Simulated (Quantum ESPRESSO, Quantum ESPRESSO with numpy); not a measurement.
Entries from a set of simulations; values are calculated unless marked as measured.

```cif
data_cas
_symmetry_space_group_name_H-M 'Fm-3m'
_symmetry_Int_Tables_number 225
_cell_length_a 5.6860
_cell_length_b 5.6860
_cell_length_c 5.6860
_cell_angle_alpha 90.000
_cell_angle_beta 90.000
_cell_angle_gamma 90.000
_cell_volume 183.83
loop_
_atom_site_label
_atom_site_type_symbol
_atom_site_symmetry_multiplicity
_atom_site_Wyckoff_symbol
_atom_site_fract_x
_atom_site_fract_y
_atom_site_fract_z
_atom_site_occupancy
Ca1 Ca 4 a 0.00000 0.00000 0.00000 1
S1 S 4 b 0.50000 0.00000 0.00000 1
_calc_subject 'Band extrema and thermoelectric coefficients of CaS (Oldhamite)'
_calc_method 'DFT LDA, scalar-relativistic, plane waves, PseudoDojo norm-conserving pseudopotentials'
_calc_program 'Quantum ESPRESSO 7.5 and Quantum ESPRESSO with numpy post-processing'
_calc_settings_of_one_run 'cutoff 72 Ry, 8×8×8 k-mesh, fixed occupations, 16 bands'
_calc_cost '4 runs, 49 s in all on 4 MPI ranks of Intel Xeon 6975P-C (Granite Rapids), shared host (the runs of this entry)'
_calc_notes 'The database entry behind the starting cell differs from later determinations by our own check (0.1 to 0.3 % short, probably kX units). Semilocal functionals usually give gaps that are too small, and light masses that are too light along with them. Without spin–orbit coupling the valence top is threefold; the coupling would split off one band and change the heavy-hole masses.'
_calc_gap '2.142 eV, indirect'
_calc_valence_band_maximum 'Γ'
_calc_conduction_band_minimum 'X'
_calc_electron_masses_m '0.299, 0.299, 1.42'
_calc_electron_valleys '3'
_calc_hole_masses_along_100_from_the_top_branch_down_m '1.15, 1.15, 0.214'
_calc_hole_masses_along_111_from_the_top_branch_down_m '0.811, 0.811, 0.253'
_calc_seebeck_coefficient_at_300_k_n_type_1e19_cm_minus3_x_y_z '-305, -305, -305 µV/K'
_calc_seebeck_coefficient_at_300_k_p_type_1e19_cm_minus3_x_y_z '361, 361, 361 µV/K'
```

[Launcher and loader lines and one remark on files are left out of these logs.]

[Logs are printed without paths, hosts, clocks, repeated set-up lines and the standing remarks that a program may print on its own settings, such as how far it seeks lower states.]

[Hosts, paths, dates, database ids (printed as entryN), source tags and the programs' standing remarks are cut or masked in the printed files.]
